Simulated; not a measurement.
# Charge state −1 of Ga_Zn in ZnO (P6_3mc), part 2 of 2

Aim: the structure, spin and electronic states of Ga_Zn in ZnO (P6_3mc) with charge −1. The model is a cell of 72 host atoms with 1 Zn taken out and 1 Ga put in.

Plane-wave PAW DFT, r2SCAN; relaxation and single points of a defect supercell at fixed charge in a uniform background.

So far: The starting structure; Relaxing the atoms, r2SCAN.

### Step 3. Single point

Level of this step: plane-wave PAW DFT, r2SCAN; single point of a charged defect supercell on the structure relaxed with r2SCAN; PAW set soft_1.

Defect states can disperse in a cell of this size, so the energy is taken again at a 2×2×2 shifted mesh, on the relaxed structure. This run also reports how far each state near the gap is spread.

The sampling is now a 2×2×2 shifted mesh.

Contents of qm1.point/input.yaml:

```yaml
crystal:
  checkpoint: "../qm1.relax.run"
  host: checkpoint
total_charge: -1
basis:
  ecutwfc: 500
  xc_grid: 2
hamiltonian:
  xc: r2scan
  pseudopotentials: { kind: paw, paw: { folder: soft_1 } }
kpoints:
  mp_grid: { grid: [2, 2, 2], shift: [0.5, 0.5, 0.5] }
scf:
  occupations: { method: fermi_dirac, width: 0.01 }
  max_iter: 80
output:
  forces: true
  eigenvalues: true
  charged_corrections:
    epsilon: [5.3, 5.3, 5.34]
    static_epsilon: [10.07, 10.07, 10.93]
    defect_position: [0.444444, 0.555556, 0.500209]
  eigenstates: { localisation: true }
  populations: true
  band_densities: [{ bands: [v1, v1] }, { bands: [c1, c1] }]
  write_density: true
  write_potential: true
  volumetric_format: npy
  elf: true
checkpoint:
  read: "../qm1.relax.run"
  write: "../qm1.point.run"
  compress: false
  write_wavefunctions: false
  write_every: 100000
```

Launch:

```sh
dft run input.yaml --threads 4 --pin off --max-ram 15073MiB --backend cpu --events-out ev --progress --plain --runs-dir out
```

Numbers of over 12 decimals in the logs are rounded to 6 here.

What it wrote:

```text
[...]
crystal.checkpoint: the structure is that of <dir>, a `relax` run, at its step 7: its result, under r2scan at a charge of -1 e; 72 atoms read, 0 with a starting moment; crystal.structure_sha256 for this input is
[...]
Crystal: 72 atoms, lattice volume = 850.248 Å³
Basis set: ecut = 500 eV, 21561 PW (Γ), exchange–correlation on 144×144×160 points (8 copies of the dense FFT grid, shifted against one another)
Bands: 397, of which v1, the nominal top of the filled ones, is band 325 counted from 1 (324 counted from 0)
Symmetry: 1 space group operations
[...]
k-points: 4 of 8 (time reversal used)
[...]
Stability of the state it starts from, as read at its close in the unpolarized treatment: not read negative (Ritz values of 1 − χ₀K, real part plus size of imaginary part, from 1.0 to 1.5, by its mixing steps under no symmetry)
[...]
SCF iter   7: F=-140673.076812 eV  HF=-140673.076812 eV  |F-HF|=3.17e-8  |Δ(HF+E_count)|=   2.57e-8  Δρ=2.26e-6  dr2=3.24e-8  dr2_τ=1.97e-9  ethr=1.54e-11  ⟨swp⟩=9.2  Hψ=9760  notcnv=0
SCF 1 converged in 7 iterations: F = -140673.076812 eV  dr2 = 3.24e-8
[...]
SCF converged after 7 iterations
Free energy (F): -140673.076812 eV
[...]
Internal energy: -140673.076812 eV  (E = F + TS)
E sigma→0 (E₀):  -140673.076812 eV
Fermi energy:    9.861809 eV
[...]
--- Forces (eV/Å), atoms counted from 1 ---
  atom   1  Zn    -0.01257663    -0.00036030     0.00331521
  atom   2  Zn     0.00656305    -0.01175894     0.00475589
  [... 6 atoms left out ...]
  atom   9  Zn    -0.01477823    -0.00157230     0.00468705
  [... 1 atom left out ...]
  atom  11  O      0.00749638     0.01802482     0.00356196
  [... 1 atom left out ...]
  atom  13  Zn    -0.02044034    -0.00304054     0.00905490
  [... 19 atoms left out ...]
  atom  33  Zn    -0.00719411     0.00192816    -0.00293340
  [... 1 atom left out ...]
  atom  35  O     -0.03906000     0.02520342     0.00643900
  atom  36  O      0.01450051    -0.00776409     0.00316714
  atom  37  Zn     0.00150540     0.00300186     0.01258057
  atom  38  Ga     0.00613189     0.00165085    -0.00045622
  [... 1 atom left out ...]
  atom  40  O      0.01691028    -0.00648824    -0.03540910
  [... 2 atoms left out ...]
  atom  43  O     -0.00783286    -0.02358222     0.00662270
  [... 29 atoms left out ...]
  max |Σ_I F_I| component: 1.02e-2 eV/Å
[...]
F Makov-Payne    = n/a  (the rows are of the electrons' constant alone; dft place-levels tells what screens the charge)
[...]
--- Band table (eV) ---
[...]
[... further k-points left out ...]
--- Löwdin populations: 72 sites ---
  site symbol       q [e]
     0     Zn     10.5462
     1     Zn     10.5481
  [... 6 atoms left out ...]
     8     Zn     10.5470
  [... 1 atom left out ...]
    10      O      7.1045
  [... 1 atom left out ...]
    12     Zn     10.5473
  [... 19 atoms left out ...]
    32     Zn     10.5480
  [... 1 atom left out ...]
    34      O      7.1051
    35      O      7.3195
    36     Zn     10.5478
    37     Ga     12.1254
  [... 1 atom left out ...]
    39      O      7.1074
  [... 2 atoms left out ...]
    42      O      7.1047
  [... 29 atoms left out ...]
  spilling = 0.009023 (of n_electrons = 650.000000)
--- Band densities, each state counted as filled ---
  window                                       electrons  max residual (eV)  cut levels
  bands: [v1, v1]                               2.000000             1.2e-9           0
  bands: [c1, c1]                               2.000000             1.2e-4           0
```

It took 2.8 min on 4 threads of Arm Neoverse V2, shared host; peak memory 7.5 GiB.

In the SCF lines HF is the Harris–Foulkes energy and dr2 the Hartree energy of the density residual, in eV; the loop may stop once dr2 is under the threshold and the program's other checks hold. Hψ counts applications of the Hamiltonian.

Under r2SCAN at a 2×2×2 shifted mesh the largest force component on this structure is 0.04 eV/Å.

States next to the filling edge at the first k-point, on the run's own zero (eigenstates.tsv). The participation number counts the atoms that a state is spread over, of 72; bands count from 0.

```tsv
spin	band	energy (eV)	occupation	participation	largest share on	share
both	319	6.517	2.00	52.0	O47	0.04
both	320	6.528	2.00	46.1	O63	0.04
both	321	6.548	2.00	50.7	O39	0.05
both	322	6.671	2.00	55.6	O20	0.03
both	323	6.755	2.00	52.4	O55	0.04
both	324	9.478	2.00	70.4	O35	0.02
both	325	10.331	0.00	57.4	Ga38	0.03
both	326	10.403	0.00	59.2	O59	0.02
both	327	10.650	0.00	69.6	O39	0.02
both	328	11.261	0.00	56.0	O55	0.03
both	329	11.329	0.00	57.4	O23	0.03
```

Under r2SCAN at the first k-point of a 2×2×2 shifted mesh, the highest filled state is spread over 70 of 72 atoms, and the lowest empty one, 0.85 eV above it, is spread over 57 of 72 atoms.

Löwdin populations of the atoms near the centre, and their excess over far atoms of the same element, which can also hold differences between inequivalent host sites (the log counts sites from 0):

```tsv
atom	distance from the centre (Å)	electrons	excess
Ga38	0.01	12.125	-
O11	1.87	7.105	-0.220
O35	1.88	7.105	-0.220
O40	1.88	7.107	-0.218
O43	1.88	7.105	-0.220
Zn37	3.22	10.548	-0.001
Zn13	3.22	10.547	-0.001
O36	3.22	7.320	-0.005
```

Smooth density of the highest filled band in the ac plane at fractional y = 0.556, through the centre, with atoms of Zn and O and Ga within 0.45 Å of it.

Ten even steps from '_' (-1.64 × 1e-2 Å⁻³) to '@' (3.77 × 1e-2 Å⁻³), each cell a mean:
```
------------------------------------------------------
------------------------------------------------------
------------------------------------------------------
------------------------------------------------------
------------------------------------------------------
------------------------------------------------------
----++**==------------==++--------------++**==--------
----##@@++------------%%@@++----------==##%%++--------
----====--------------++**==------------====----------
------------------------------------------------------
------------------------------------------------------
------==--------------..__----------------==----------
----------------------::..----------------------------
----------------------====----------------------------
------------------------------------------------------
------------------------------------------------------
------------------------------------------------------
------------------------------------------------------
----**##++------------**%%++------------**##==--------
----**%%++------------**%%++----------==##%%==--------
------==----------------==----------------==----------
------------------------------------------------------
------------------------------------------------------
------==----------------==----------------==----------
```
Columns run along a (9.7 Å), rows up along c (10.4 Å). Atoms in or near the plane, at fractional coordinates: Zn at (0.11, 0.00), O at (0.11, 0.19), Zn at (0.11, 0.50), O at (0.11, 0.69), Zn at (0.45, 0.00), O at (0.44, 0.19), Ga at (0.45, 0.50), O at (0.44, 0.68), Zn at (0.78, 0.00), O at (0.78, 0.19), Zn at (0.78, 0.50), O at (0.78, 0.69).

Smooth density of the lowest empty band in the ac plane at fractional y = 0.556, through the centre, with atoms of Zn and O and Ga within 0.45 Å of it.

Ten even steps from '_' (-0.023 Å⁻³) to '@' (0.050 Å⁻³), each cell a mean:
```
------------------------------------------------------
------------------------------------------------------
------------------------------------------------------
------------------------------------------------------
------------------------------------------------------
------------------------------------------------------
----++**++------------++++==------------++**==--------
----++%%**------------%%@@++----------==##**==--------
------==--------------**##==------------====----------
------------------------------------------------------
--------------------==----==--------------------------
--------------------==..__----------------------------
------------------------::----------------------------
----------------------======--------------------------
------------------------==----------------------------
------------------------------------------------------
------------------------------------------------------
------------------------------------------------------
----==##++------------**##==------------++**==--------
----++##++------------**%%==------------**##==--------
----====--------------====--------------====----------
------------------------------------------------------
------------------------------------------------------
------------------------------------------------------
```
Columns run along a (9.7 Å), rows up along c (10.4 Å). Atoms in or near the plane, at fractional coordinates: Zn at (0.11, 0.00), O at (0.11, 0.19), Zn at (0.11, 0.50), O at (0.11, 0.69), Zn at (0.45, 0.00), O at (0.44, 0.19), Ga at (0.45, 0.50), O at (0.44, 0.68), Zn at (0.78, 0.00), O at (0.78, 0.19), Zn at (0.78, 0.50), O at (0.78, 0.69).

Valence density in the ac plane at fractional y = 0.556, through the centre, with atoms of Zn and O and Ga within 0.45 Å of it. It is the smooth field of the valence electrons, not physical close to the nuclei.

Values in e/Å³, 13 rows by 16 columns, each cell a mean:
```
 0  5  4  0  0  0  3  7  1  0  0  1  7  2  0  0
 0  0  0  0  0  0  0  0  0  0  0  0  0  0  0  0
 0  0  0  0  0  0  0  0  0  0  0  0  0  0  0  0
 1  4  3  0  0  0  2  3  1  0  0  1  4  2  0  0
 0  3  2  0  0  0  2  4  1  0  0  1  3  1  0  0
 0  2  2  0  0  0  1  3  0  0  0  1  3  1  0  0
 1 14 10  0  0  0  7 20  1  0  0  2 19  5  0  0
 0  1  1  0  0  0  0  1  0  0  0  0  1  0  0  0
 0  0  0  0  0  0  0  0  0  0  0  0  0  0  0  0
 0  1  1  0  0  0  1  1  0  0  0  1  1  1  0  0
 1  5  4  1  0  0  3  5  1  0  0  2  6  2  0  0
 0  1  1  0  0  0  1  1  0  0  0  0  1  1  0  0
 0 11  9  0  0  0  5 14  1  0  0  2 15  3  0  0
```
Columns run along a (9.7 Å), rows up along c (10.4 Å). Atoms in or near the plane, at fractional coordinates: Zn at (0.11, 0.00), O at (0.11, 0.19), Zn at (0.11, 0.50), O at (0.11, 0.69), Zn at (0.45, 0.00), O at (0.44, 0.19), Ga at (0.45, 0.50), O at (0.44, 0.68), Zn at (0.78, 0.00), O at (0.78, 0.19), Zn at (0.78, 0.50), O at (0.78, 0.69).

From the caveats of place-levels on the r2SCAN run of this state at a 2×2×2 shifted mesh, each cut to its opening words:

- charge −1: it parts from the run at its places by a charge that spreads by about 3.4 Å along one vector (1.5 Å or more is wide), by its potential at epsilon [5.3, 5.3, [...]
- charge −1: a band-filling correction moves a carrier to the host's band edge, which changes its energy by -1.845 eV
- charge −1: its alignment with the host at atomic sites is doubtful: the mean over the far sites moves by -0.0764 eV from their farther parts to their nearer, more than [...]

### Step 4. Summary of results

```
charge                                                                 : −1
total moment                                                           : none, the run has no spin polarisation
energy gained in the first finished relaxation of this state as set up : 1.45 eV, from the randomly displaced start
largest displacement from the ideal sites                              : 0.10 Å
neighbours of Ga38                                                     : O 1.87, O 1.87, O 1.87, O 1.88, Zn 3.22, O 3.22, Zn 3.23, Zn 3.23, Zn 3.23, Zn 3.23, Zn 3.23, Zn 3.25, Zn 3.25, Zn 3.25 Å
move of Ga38 off its site                                              : 0.00 Å
highest filled state at the first k-point                              : spread over 70 of 72 atoms
lowest empty state at the first k-point                                : 0.85 eV above it, spread over 57 of 72 atoms
```

What this shows: At charge −1 the cell relaxes by 1.45 eV from its start (a figure that depends in part on that start) in its first finished relaxation; after the last one (r2SCAN) atoms stand up to 0.10 Å from the ideal sites; at the first k-point the highest filled state is spread over 70 of 72 atoms and the lowest empty one lies 0.85 eV above it. place-levels (r2SCAN) holds charge −1 at 0 μB (lowest) and 2 μB (1.06 eV over the lowest), and puts (0/−1) at 1.26 eV (with band filling) above the valence top, with a gap of 1.23 eV. The energy fell by 1.446 eV from the randomly displaced start; against the sites as typed, O11 ends farthest off, by 0.10 Å, once the mean shift is taken out. Against a neutral run at the same places, place-levels reads the difference in charge as wide (3.39 Å where it is widest against the cell, wide from 1.46 Å); the carrier so read can be that of either run. Under r2SCAN at a 2×2×2 shifted mesh, the place-levels run that reads this state adds a band-filling term of -1.85 eV, which it does where it finds carriers beyond a band edge of the host. What this leaves open: r2SCAN makes the gap too small and tends to spread out bound carriers.

[Logs are printed without paths, hosts, clocks, repeated set-up lines and the standing remarks that a program may print on its own settings, such as how far it seeks lower states.]

[Hosts, paths, dates, database ids (printed as entryN), source tags and the programs' standing remarks are cut or masked in the printed files.]

[A defect's name tells the site on which it was built; relaxed atoms can leave that site.]

[For some hosts the program warned that the k-mesh of the response run may be too coarse for force constants and the static dielectric constant; such warnings are not shown here.]
